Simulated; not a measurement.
# GaN (F-43m): H_i (bond centre, by N), q = 0

How does the lattice of GaN (F-43m) respond to H_i (bond centre, by N) at charge 0, and which states lie at the filling edge? The model is a cell of 54 host atoms with 1 H put in.

Method: plane-wave PAW DFT, r2SCAN; relaxation and single points of a defect supercell.

### 1. The structure

The cell holds 55 atoms: 27 Ga, 27 N and 1 H. Its edges and angles: a = 9.542 Å, b = 9.542 Å, c = 9.542 Å, α = 60.0°, β = 60.0°, γ = 60.0°. It derives from GaN (space group F-43m). Nearest the centre at fractional (0.375, 0.542, 0.375): H55 at 0.00 Å, Ga33 at 0.97 Å, N28 at 0.97 Å, N34 at 2.45 Å, N16 at 2.45 Å, N32 at 2.45 Å, Ga45 at 2.45 Å, Ga29 at 2.45 Å.

Coordinates:

```xyz
55
Lattice="0.0000 6.7473 6.7473 6.7473 0.0000 6.7473 6.7473 6.7473 0.0000" Properties=species:S:1:pos:R:3 pbc="T T T"
Ga    0.0000    0.0000    0.0000
N     1.1245    1.1245    1.1245
Ga    2.2491    2.2491    0.0000
N     3.3736    3.3736    1.1245
Ga    4.4982    4.4982    0.0000
N     5.6227    5.6227    1.1245
Ga    2.2491    0.0000    2.2491
N     3.3736    1.1245    3.3736
Ga    4.4982    2.2491    2.2491
N     5.6227    3.3736    3.3736
Ga    6.7473    4.4982    2.2491
N     7.8718    5.6227    3.3736
Ga    4.4982    0.0000    4.4982
N     5.6227    1.1245    5.6227
Ga    6.7473    2.2491    4.4982
N     7.8718    3.3736    5.6227
Ga    8.9964    4.4982    4.4982
N    10.1209    5.6227    5.6227
Ga    0.0000    2.2491    2.2491
N     1.1245    3.3736    3.3736
Ga    2.2491    4.4982    2.2491
N     3.3736    5.6227    3.3736
Ga    4.4982    6.7473    2.2491
N     5.6227    7.8718    3.3736
Ga    2.2491    2.2491    4.4982
N     3.3736    3.3736    5.6227
Ga    4.4982    4.4982    4.4982
N     5.6227    5.6227    5.6227
Ga    6.7473    6.7473    4.4982
N     7.8718    7.8718    5.6227
Ga    4.4982    2.2491    6.7473
N     5.6227    3.3736    7.8718
Ga    6.7473    4.4982    6.7473
N     7.8718    5.6227    7.8718
Ga    8.9964    6.7473    6.7473
N    10.1209    7.8718    7.8718
Ga    0.0000    4.4982    4.4982
N     1.1245    5.6227    5.6227
Ga    2.2491    6.7473    4.4982
N     3.3736    7.8718    5.6227
Ga    4.4982    8.9964    4.4982
N     5.6227   10.1209    5.6227
Ga    2.2491    4.4982    6.7473
N     3.3736    5.6227    7.8718
Ga    4.4982    6.7473    6.7473
N     5.6227    7.8718    7.8718
Ga    6.7473    8.9964    6.7473
N     7.8718   10.1209    7.8718
Ga    4.4982    4.4982    8.9964
N     5.6227    5.6227   10.1209
Ga    6.7473    6.7473    8.9964
N     7.8718    7.8718   10.1209
Ga    8.9964    8.9964    8.9964
N    10.1209   10.1209   10.1209
H     6.1850    5.0605    6.1850
```

Screening for the image-charge correction: ε∞ = 6.00, ε0 = 10.56, computed on the host (DFPT, PBEsol, on the r2SCAN cell), and a cell off the functional's own equilibrium shifts the ionic part.

The cell's shortest repeat is 9.5 Å.

The run is spin-polarised, with the moment locked to 1 μB.

### 2. Relaxing the atoms, r2SCAN

Random displacements of about 0.05 Å break the site symmetry at the start, so that the relaxation can reach a distorted minimum if there is one. Forces are taken on a 2×2×2 shifted mesh. The electron count is odd, so at least one spin is unpaired; this run locks the moment at 1 μB.

q0_M1.relax/input.yaml

```yaml
crystal:
  lattice:
    - [0.0, 2.24909694, 2.24909694]
    - [2.24909694, 0.0, 2.24909694]
    - [2.24909694, 2.24909694, 0.0]
  atoms:
    - { symbol: Ga, position: [0.0, 0.0, 0.0] }
    - { symbol: "N", position: [0.25, 0.25, 0.25] }
  supercell: [3, 3, 3]
  defects: [{ interstitial: { symbol: H, position: [0.375, 0.541667, 0.375] } }]
basis:
  ecutwfc: 500
  xc_grid: 2
hamiltonian:
  xc: r2scan
  pseudopotentials: { kind: paw, paw: { folder: soft_1 } }
kpoints:
  mp_grid: { grid: [2, 2, 2], shift: [0.5, 0.5, 0.5] }
magnetization:
  spin_polarized: true
  initial_magnetization: 1
  spin_locking: { lock_magnetization: hard }
scf:
  occupations: { method: fixed }
  max_iter: 60
output:
  forces: true
  charged_corrections: { epsilon: 6.0, static_epsilon: 10.56 }
relax:
  f_tol: 0.02
  max_steps: 80
  random_displacement: { amplitude: 0.05, seed: 4796 }
checkpoint:
  write: "../q0_M1.relax.run"
  compress: false
  write_wavefunctions: true
  write_every: 100000
```

Launch:

```sh
$ dft run input.yaml --threads 4 --pin off --max-ram 15073MiB --backend cpu --events-out ev --progress --plain --runs-dir out
```

Numbers of over 12 decimals in the logs are rounded to 6 here.

What it wrote:

```text
[... repeated set-up lines and file paths are left out, and long positions are rounded to six places ...]
Warning: This run holds its total moment fixed (magnetization.spin_locking.lock_magnetization: hard) and mixes its density by anderson or broyden (scf.mixing.algorithm, typed or taken by auto). [...]
Engine: dft, aarch64-unknown-linux-gnu
Pseudopotentials: kind: paw
Pseudopotential: Ga, paw, valence charge 13, recommended cutoff 500 eV (meta_gga), soft_1/Ga.paw
Pseudopotential: N, paw, valence charge 5, recommended cutoff 500 eV (meta_gga), soft_1/N.paw
Pseudopotential: H, paw, valence charge 1, recommended cutoff 500 eV (meta_gga), soft_1/H.paw
Functional definition: r2SCAN
  parameter k0 = 0.174
  parameter k1 = 0.065
  parameter a1 = 4.9479
  exchange = r2scan_x(k0 = k0, k1 = k1, a1 = a1)
  correlation = r2scan_c
Crystal: 55 atoms, lattice volume = 614.353 Å³
Basis set: ecut = 500 eV, 15593 PW (Γ), exchange–correlation on 144×144×144 points (8 copies of the dense FFT grid, shifted against one another)
Bands: 299, of which v1, the nominal top of the filled ones, is band 244 counted from 1 (243 counted from 0)
Symmetry: 1 space group operations
k-points: 4 of 8 (time reversal used)
Non-local potential: Ga, projectors of the file, l = 0: 2, l = 1: 2, l = 2: 3, l = 3: 1
Non-local potential: N, projectors of the file, l = 0: 2, l = 1: 2, l = 2: 1
Non-local potential: H, projectors of the file, l = 0: 2, l = 1: 1
PAW form: soft (Blöchl's): semilocal exchange-correlation on the pseudo side does not see the compensation charge
PAW frozen core: Ga, regenerated for the run's functional (the file was generated under x = pbe(κ = 0.804, μ = 0.219515), c = pbe(β = 0.066725))
PAW frozen core: N, regenerated for the run's functional (the file was generated under x = pbe(κ = 0.804, μ = 0.219515), c = pbe(β = 0.066725))
PAW one-centre angular grid: Ga, 590 points (default); XC on 160 Gauss nodes
PAW one-centre angular grid: N, 302 points (default); XC on 160 Gauss nodes
PAW one-centre angular grid: H, 302 points (default); XC on 160 Gauss nodes
Initial density: superposition of atomic densities (chi_scale 0.1, normalization cell, long waves kept (reshape's long-wave potential 0.02 eV rms))
Starting moments: Σ|m| = 1 μB on 55 of 55 sites
Initial wavefunctions: pseudopotential atomic-orbital guess
Functional: x = r2scan, c = r2scan; τ floored in thin density (d = 2e-4 eV/Å³)
SCF iter   1: F=—  HF=-112779.837225 eV  |F-HF|=—  |Δ(HF+E_count)|=         —  Δρ=5.97e-2 (↑5.74e-2 ↓5.97e-2)  dr2=6.86e1  dr2_τ=2.01e0  dr2_m=2.69e-2  M=1.000 μB ∫|m|=1.039 μB  β_m=1.20  ethr=3.10e-3  ⟨swp⟩=4.5  Hψ=8235  notcnv=0  defer=405
preconditioner: auto → Resta (q_TF=auto, 2.625 Å⁻¹)  ε∞=4.4  [insulator: Δε(μ)=0.565 eV  Ē_g=17.989 eV  n_scr=168 (ndim 8)  ℏωp=33.1 eV  f_vac=0.000  ε∞_Penn≈4.4]
spin=Collinear: Resta preconditioning applied to the charge; magnetization (m = ρ↑ − ρ↓) channel mixes plain (no charge-response kernel on spin).
SCF iter   2: F=—  HF=-112768.471566 eV  |F-HF|=—  |Δ(HF+E_count)|=    1.14e1  Δρ=3.74e-2 (↑3.74e-2 ↓3.69e-2)  dr2=2.44e1  dr2_τ=1.04e-1  dr2_m=1.10e-3  M=1.000 μB ∫|m|=1.080 μB  β_m=1.20  ethr=3.10e-3  ⟨swp⟩=2.0  Hψ=3912  notcnv=0  defer=411  κ⁻¹=1.0e0(r=1)
SCF iter   3: F=—  HF=-112766.447125 eV  |F-HF|=—  |Δ(HF+E_count)|=    2.02e0  Δρ=1.72e-2 (↑1.68e-2 ↓1.72e-2)  dr2=3.86e0  dr2_τ=2.33e-2  dr2_m=1.04e-3  M=1.000 μB ∫|m|=1.097 μB  β_m=1.20  ethr=3.10e-3  ⟨swp⟩=2.0  Hψ=3945  notcnv=0  defer=416  κ⁻¹=7.5e-2(r=2)
SCF iter   4: F=—  HF=-112766.401626 eV  |F-HF|=—  |Δ(HF+E_count)|=   4.55e-2  Δρ=9.49e-3 (↑9.49e-3 ↓9.28e-3)  dr2=1.20e0  dr2_τ=1.16e-2  dr2_m=2.73e-4  M=1.000 μB ∫|m|=1.092 μB  β_m=1.20  ethr=7.93e-4  ⟨swp⟩=2.0  Hψ=2633  notcnv=0  defer=423  κ⁻¹=1.0e-2(r=3)
SCF iter   5: F=—  HF=-112766.326628 eV  |F-HF|=—  |Δ(HF+E_count)|=   7.50e-2  Δρ=2.47e-3 (↑2.47e-3 ↓2.11e-3)  dr2=6.28e-2  dr2_τ=4.83e-4  dr2_m=4.71e-4  M=1.000 μB ∫|m|=1.085 μB  β_m=1.20  ethr=2.47e-4  ⟨swp⟩=2.0  Hψ=3953  notcnv=0  defer=427  κ⁻¹=2.1e-4(r=4)
SCF iter   6: F=—  HF=-112766.360798 eV  |F-HF|=—  |Δ(HF+E_count)|=   3.42e-2  Δρ=1.71e-3 (↑1.37e-3 ↓1.71e-3)  dr2=2.57e-2  dr2_τ=1.61e-4  dr2_m=3.17e-4  M=1.000 μB ∫|m|=1.095 μB  β_m=1.20  ethr=1.29e-5  ⟨swp⟩=2.2  Hψ=3954  notcnv=0  defer=428  κ⁻¹=2.0e-4(r=5)
SCF iter   7: F=—  HF=-112766.379582 eV  |F-HF|=—  |Δ(HF+E_count)|=   1.88e-2  Δρ=5.86e-4 (↑5.86e-4 ↓5.73e-4)  dr2=4.87e-3  dr2_τ=2.37e-5  dr2_m=3.39e-5  M=1.000 μB ∫|m|=1.097 μB  β_m=1.20  ethr=5.27e-6  ⟨swp⟩=2.2  Hψ=3954  notcnv=0  defer=428  κ⁻¹=2.9e-5(r=6)
SCF iter   8: F=—  HF=-112766.379816 eV  |F-HF|=—  |Δ(HF+E_count)|=   2.35e-4  Δρ=1.63e-4 (↑1.56e-4 ↓1.63e-4)  dr2=2.89e-4  dr2_τ=8.71e-6  dr2_m=2.31e-5  M=1.000 μB ∫|m|=1.090 μB  β_m=1.20  ethr=1.00e-6  ⟨swp⟩=2.0  Hψ=4356  notcnv=0  defer=428  κ⁻¹=1.0e-5(r=7)
SCF iter   9: F=—  HF=-112766.379885 eV  |F-HF|=—  |Δ(HF+E_count)|=   6.82e-5  Δρ=1.03e-4 (↑9.75e-5 ↓1.03e-4)  dr2=1.02e-4  dr2_τ=1.28e-6  dr2_m=2.22e-6  M=1.000 μB ∫|m|=1.092 μB  β_m=1.20  ethr=5.93e-8  ⟨swp⟩=2.0  Hψ=3885  notcnv=0  defer=428  κ⁻¹=1.8e-6(r=8)
SCF iter  10: F=—  HF=-112766.380108 eV  |F-HF|=—  |Δ(HF+E_count)|=   2.24e-4  Δρ=5.16e-5 (↑5.16e-5 ↓4.58e-5)  dr2=1.91e-5  dr2_τ=3.20e-7  dr2_m=2.03e-7  M=1.000 μB ∫|m|=1.092 μB  β_m=1.20  ethr=2.10e-8  ⟨swp⟩=2.0  Hψ=3936  notcnv=0  defer=428  κ⁻¹=7.4e-7(r=8)
SCF iter  11: F=—  HF=-112766.380191 eV  |F-HF|=—  |Δ(HF+E_count)|=   8.34e-5  Δρ=2.47e-5 (↑2.29e-5 ↓2.47e-5)  dr2=4.92e-6  dr2_τ=5.38e-8  dr2_m=5.98e-8  M=1.000 μB ∫|m|=1.092 μB  β_m=1.20  ethr=2.05e-9  ⟨swp⟩=4.0  Hψ=7867  notcnv=0  κ⁻¹=8.4e-7(r=8)
SCF iter  12: F=-112766.380205 eV  HF=-112766.380202 eV  |F-HF|=3.59e-6  |Δ(HF+E_count)|=   1.02e-5  Δρ=1.56e-5 (↑1.56e-5 ↓1.47e-5)  dr2=2.35e-6  dr2_τ=2.11e-8  dr2_m=1.07e-8  M=1.000 μB ∫|m|=1.092 μB  ethr=1.01e-9  ⟨swp⟩=3.6  Hψ=6124  notcnv=0
SCF 1 converged in 12 iterations: F = -112766.380205 eV  dr2 = 2.35e-6
  greatest PAW one-centre occupation: 0.995 electrons in one spin orbital (limit 2), on the Ga atom at site 32 (counted from 0), in its partial waves of l = 2
relax step   1: F+E_penalty+E_count = -112766.38020532 eV  Δ(F+E_penalty+E_count) = +0.000e0 eV  max|allowed force component| = 1.944e1 eV/Å  Δτ_max = 0.0000 Å  (12 SCF iters, dr2 threshold 1.00e-5 eV, accepted)
[... the SCF cycles and remarks between the steps are left out from here to the last step ...]
relax step   2: F+E_penalty+E_count = -112771.65966443 eV  Δ(F+E_penalty+E_count) = -5.279e0 eV  max|allowed force component| = 8.232e0 eV/Å  Δτ_max = 0.1198 Å  (9 SCF iters, dr2 threshold 1.00e-4 eV, accepted)
[...]
relax step   6: F+E_penalty+E_count = -112774.90484576 eV  Δ(F+E_penalty+E_count) = -1.127e-2 eV  max|allowed force component| = 4.259e-2 eV/Å  Δτ_max = 0.0447 Å  (7 SCF iters, dr2 threshold 9.51e-6 eV, accepted)
SCF iter   1: F=—  HF=-112774.904401 eV  |F-HF|=—  |Δ(HF+E_count)|=         —  Δρ=4.18e-4 (↑3.56e-4 ↓4.18e-4)  dr2=1.43e-3  dr2_τ=6.00e-4  dr2_m=6.91e-5  M=1.000 μB ∫|m|=1.102 μB  β_m=1.20  ethr=2.81e-6  ⟨swp⟩=5.0  Hψ=5415  notcnv=0  defer=428
SCF iter   2: F=—  HF=-112774.905773 eV  |F-HF|=—  |Δ(HF+E_count)|=   1.37e-3  Δρ=2.67e-4 (↑2.67e-4 ↓2.59e-4)  dr2=5.51e-4  dr2_τ=3.32e-6  dr2_m=1.64e-6  M=1.000 μB ∫|m|=1.102 μB  β_m=1.20  ethr=2.94e-7  ⟨swp⟩=2.6  Hψ=4754  notcnv=0  defer=428  κ⁻¹=1.0e0(r=1)
SCF iter   3: F=—  HF=-112774.905739 eV  |F-HF|=—  |Δ(HF+E_count)|=   3.43e-5  Δρ=1.59e-4 (↑1.51e-4 ↓1.59e-4)  dr2=1.88e-4  dr2_τ=1.22e-6  dr2_m=5.14e-7  M=1.000 μB ∫|m|=1.102 μB  β_m=1.20  ethr=1.13e-7  ⟨swp⟩=2.0  Hψ=3233  notcnv=0  defer=406  κ⁻¹=8.8e-2(r=2)
SCF iter   4: F=—  HF=-112774.905761 eV  |F-HF|=—  |Δ(HF+E_count)|=   2.20e-5  Δρ=3.23e-5 (↑3.23e-5 ↓2.97e-5)  dr2=1.44e-5  dr2_τ=1.05e-7  dr2_m=2.78e-7  M=1.000 μB ∫|m|=1.102 μB  β_m=1.20  ethr=3.87e-8  ⟨swp⟩=2.0  Hψ=3944  notcnv=0  defer=408  κ⁻¹=6.3e-3(r=3)
SCF iter   5: F=—  HF=-112774.905733 eV  |F-HF|=—  |Δ(HF+E_count)|=   2.83e-5  Δρ=1.70e-5 (↑1.70e-5 ↓1.70e-5)  dr2=5.55e-6  dr2_τ=3.40e-8  dr2_m=6.21e-8  M=1.000 μB ∫|m|=1.102 μB  β_m=1.20  ethr=2.97e-9  ⟨swp⟩=2.0  Hψ=3933  notcnv=0  defer=405  κ⁻¹=2.9e-3(r=4)
SCF iter   6: F=—  HF=-112774.905736 eV  |F-HF|=—  |Δ(HF+E_count)|=   3.54e-6  Δρ=9.82e-6 (↑9.57e-6 ↓9.82e-6)  dr2=2.25e-6  dr2_τ=8.93e-9  dr2_m=7.98e-9  M=1.000 μB ∫|m|=1.102 μB  β_m=1.20  ethr=1.14e-9  ⟨swp⟩=2.5  Hψ=3913  notcnv=0  defer=405  κ⁻¹=3.1e-4(r=5)
SCF iter   7: F=—  HF=-112774.905737 eV  |F-HF|=—  |Δ(HF+E_count)|=   6.07e-7  Δρ=4.04e-6 (↑4.04e-6 ↓3.69e-6)  dr2=3.52e-7  dr2_τ=2.59e-9  dr2_m=7.82e-9  M=1.000 μB ∫|m|=1.102 μB  β_m=1.20  ethr=4.61e-10  ⟨swp⟩=2.1  Hψ=3936  notcnv=0  defer=405  κ⁻¹=1.2e-4(r=6)
SCF iter   8: F=—  HF=-112774.905737 eV  |F-HF|=—  |Δ(HF+E_count)|=   5.18e-8  Δρ=1.52e-6 (↑1.52e-6 ↓1.45e-6)  dr2=4.39e-8  dr2_τ=2.87e-10  dr2_m=9.51e-10  M=1.000 μB ∫|m|=1.102 μB  β_m=1.20  ethr=2.05e-11  ⟨swp⟩=4.0  Hψ=6847  notcnv=0  κ⁻¹=3.0e-5(r=7)
SCF iter   9: F=-112774.905737 eV  HF=-112774.905737 eV  |F-HF|=3.61e-8  |Δ(HF+E_count)|=   7.04e-8  Δρ=9.41e-7 (↑9.38e-7 ↓9.41e-7)  dr2=1.40e-8  dr2_τ=1.01e-10  dr2_m=1.31e-10  M=1.000 μB ∫|m|=1.102 μB  ethr=9.02e-12  ⟨swp⟩=3.8  Hψ=6325  notcnv=0
SCF 7 converged in 9 iterations: F = -112774.905737 eV  dr2 = 1.40e-8
relax step   7: F+E_penalty+E_count = -112774.90573695 eV  Δ(F+E_penalty+E_count) = -8.912e-4 eV  max|allowed force component| = 1.711e-2 eV/Å  Δτ_max = 0.0109 Å  (9 SCF iters, accepted)
NSCF: frozen V_eff on 4 k-points
the band table was solved once a step of the walk had ended and its energy, with any forces and stress, was formed, with the checks that follow a solve (9351 applications of the Hamiltonian). They found nothing against the state; [...]
iter 1 solved again at ethr=2.88e-12 eV; its pass at ethr=3.10e-3 eV (dr2=1.40e-8 eV) is discarded
SCF iter   1: F=—  HF=-112774.905737 eV  |F-HF|=—  |Δ(HF+E_count)|=         —  Δρ=9.40e-7 (↑9.37e-7 ↓9.40e-7)  dr2=1.40e-8  dr2_τ=1.01e-10  dr2_m=1.31e-10  M=1.000 μB ∫|m|=1.102 μB  β_m=1.20  ethr=2.88e-12  ⟨swp⟩=2.2  Hψ=8581  notcnv=0
SCF iter   2: F=-112774.905737 eV  HF=-112774.905737 eV  |F-HF|=1.93e-8  |Δ(HF+E_count)|=   2.01e-8  Δρ=7.51e-7 (↑7.51e-7 ↓7.26e-7)  dr2=8.94e-9  dr2_τ=4.81e-11  dr2_m=6.15e-12  M=1.000 μB ∫|m|=1.102 μB  ethr=2.87e-12  ⟨swp⟩=3.0  Hψ=4723  notcnv=0
SCF 8 converged in 2 iterations: F = -112774.905737 eV  dr2 = 8.94e-9
NSCF: frozen V_eff on 4 k-points
the band table was solved once a step of the walk had ended and its energy, with any forces and stress, was formed, with the checks that follow a solve (7123 applications of the Hamiltonian). They found nothing against the state; [...]
SCF converged after 2 iterations
Stability not checked: this state was not tested for a lower state beside it, because the mixer in use, unlike msr1, does not test its closes by its own steps (another_mixer; see scf.mixing.algorithm and scf.lower_state_search)
Magnetization: 1.0000 μB (244.0000 up, 243.0000 down)
Absolute magnetization: 1.0999 μB (∫|ρ↑−ρ↓|, with the PAW one-centre terms)
Spin contamination: 0.0038 ħ² per cell (⟨S²⟩ above its minimum at these occupations)
Per-site moments (μB) at R_I (Å): [(0.000222463, 0.803015), (0.00255387, 0.802412), (0.00308965, 0.784124), [... 52 left out ...]
Free energy (F): -112774.905737 eV
Harris-Foulkes:  -112774.905737 eV  (|F-HF|=1.93e-8)
Internal energy: -112774.905737 eV  (E = F + TS)
E sigma→0 (E₀):  -112774.905737 eV
Fermi energy:    12.364303 (↑ 12.480351, ↓ 9.380205) eV
--- Per-component energies (eV) ---
  E_band       = -398.934255
  E_kinetic    = 6521.845851
  E_local      = -38259.780871  (includes V_loc(G=0)·N_el)
  E_nonlocal   = -1432.262658
  E_hartree    = 24282.982852
  E_xc         = -3142.499913
  E_vxc        = -3801.639904  (∫ρ·V_xc dr)
  E_paw        = -57815.226883  (= ΣΔE_a)
  E_vpaw       = -12200.710822  (= ΣTr[D̂ρ^β])
  E_aug_tail   = 0.000404  (compensation charges beyond the density's cutoff)
  E_vtau       = 207.647857  (kinetic-family band-sum trace: ∫τ·v_τ [+ j·A + Jᵃ·Aᵃ] dr)
  E_ewald      = -42911.533505
  E_core_change = -18.431014  (= ΣΔE_core)
  E_smearing   = -0.000000  (= −TS)
  E_closure    = 0.000000  (closes the sum)
  Σ components = -112774.905737   (vs F -112774.905737, Δ=0.00e0)
--- Forces (eV/Å), atoms counted from 1 ---
  atom   1  Ga    -0.00082132    -0.00118304    -0.00092908
  atom   2  N     -0.00121883     0.00375776    -0.00128218
  [... 13 atoms left out ...]
  atom  16  N      0.00019770    -0.00240711     0.00830007
  [... 10 atoms left out ...]
  atom  27  Ga    -0.00479909    -0.00776805    -0.00215504
  atom  28  N     -0.00372306     0.01712999    -0.01101243
  atom  29  Ga     0.00807849     0.00389882    -0.00551113
  [... 2 atoms left out ...]
  atom  32  N      0.01020214    -0.00261589     0.00097256
  atom  33  Ga    -0.00286091    -0.00422027     0.00002256
  atom  34  N      0.00145246    -0.00689443     0.00202930
  [... 10 atoms left out ...]
  atom  45  Ga    -0.00600287     0.00260701     0.00950568
  [... 5 atoms left out ...]
  atom  51  Ga    -0.00147441     0.00120628     0.00129378
  [... 3 atoms left out ...]
  atom  55  H      0.00621235    -0.00528419     0.00839069
  max |Σ_I F_I| component: 1.18e-3 eV/Å
--- Band table (eV; the first three rows and the last of 8) ---
  k-point 0 ↑: bands = ["-7.6595", "-7.1666", "-6.7857", "-6.6332", [... 291 left out ...] "19.0877", "19.8329", "19.8928", "19.9527"]
  k-point 1 ↑: bands = ["-7.6294", "-7.0473", "-6.8966", "-6.7627", [... 291 left out ...] "19.1467", "19.2651", "19.5534", "19.6110"]
  [... further k-points left out ...]
--- Relaxed structure (7 steps of the walk, 7 accepted, 0 SCFs on fresh bases) ---
  F+E_penalty+E_count = -112774.90573695 eV   max|allowed force component| = 1.711e-2 eV/Å
  atoms:
    - { symbol: Ga, position: [-0.000356, 0.003454, -0.000237] }
    - { symbol: N, position: [0.081908, 0.089325, 0.082018] }
    [... 13 atoms left out ...]
    - { symbol: N, position: [0.074737, 0.761473, 0.416268] }
    [... 10 atoms left out ...]
    - { symbol: Ga, position: [0.332869, 0.324935, 0.333010] }
    - { symbol: N, position: [0.437142, 0.356629, 0.437193] }
    - { symbol: Ga, position: [0.333003, 0.324933, 0.677580] }
    [... 2 atoms left out ...]
    - { symbol: N, position: [0.416139, 0.761406, 0.074929] }
    - { symbol: Ga, position: [0.319147, 0.711480, 0.319352] }
    - { symbol: N, position: [0.416207, 0.761727, 0.416337] }
    [... 10 atoms left out ...]
    - { symbol: Ga, position: [0.677480, 0.324959, 0.333106] }
    [... 5 atoms left out ...]
    - { symbol: Ga, position: [0.665461, 0.669740, 0.332577] }
    [... 3 atoms left out ...]
    - { symbol: H, position: [0.392579, 0.490582, 0.392887] }
```

Run time: 17 min. Hardware: 4 threads of Arm Neoverse V2, shared host; peak memory 6.1 GiB.

The steps of the relaxation:

| step | energy less that of the first step (eV) | largest force component (eV/Å) |
| --- | --- | --- |
| 1 | 0.0000 | 19.4436 |
| 2 | -5.2795 | 8.2316 |
| 3 | -7.8443 | 2.7212 |
| 4 | -8.4755 | 0.6703 |
| 5 | -8.5134 | 0.3901 |
| 6 | -8.5246 | 0.0426 |
| 7 | -8.5255 | 0.0171 |

The atoms that moved most (Å, from the sites as typed, ahead of the random displacement, the mean shift of all atoms taken out):

| atom | dx | dy | dz | length |
| --- | --- | --- | --- | --- |
| N28 | -0.276 | 0.272 | -0.276 | 0.476 |
| H55 | -0.234 | 0.235 | -0.235 | 0.406 |
| Ga33 | 0.198 | -0.194 | 0.198 | 0.341 |
| Ga27 | -0.069 | -0.010 | -0.069 | 0.097 |
| Ga45 | -0.068 | 0.067 | 0.008 | 0.096 |
| Ga29 | 0.007 | 0.067 | -0.068 | 0.096 |
| N34 | 0.067 | -0.010 | 0.067 | 0.096 |
| N16 | 0.065 | -0.065 | 0.011 | 0.093 |

The largest force component ends at 0.0171 eV/Å, within the tolerance of 0.02 eV/Å. The energy fell by 8.53 eV, counted from the randomly displaced start.

Neighbours of H55 at the end:

| atom | distance (Å) |
| --- | --- |
| N28 | 1.044 |
| Ga33 | 1.721 |
| Ga29 | 2.294 |
| Ga45 | 2.295 |
| Ga27 | 2.298 |
| N16 | 2.827 |
| N32 | 2.827 |
| N34 | 2.830 |

[end of part 1 of 2]

[Logs are printed without paths, hosts, clocks, repeated set-up lines and the standing remarks that a program may print on its own settings, such as how far it seeks lower states.]

[Hosts, paths, dates, database ids (printed as entryN), source tags and the programs' standing remarks are cut or masked in the printed files.]

[A defect's name tells the site on which it was built; relaxed atoms can leave that site.]

[For some hosts the program warned that the k-mesh of the response run may be too coarse for force constants and the static dielectric constant; such warnings are not shown here.]
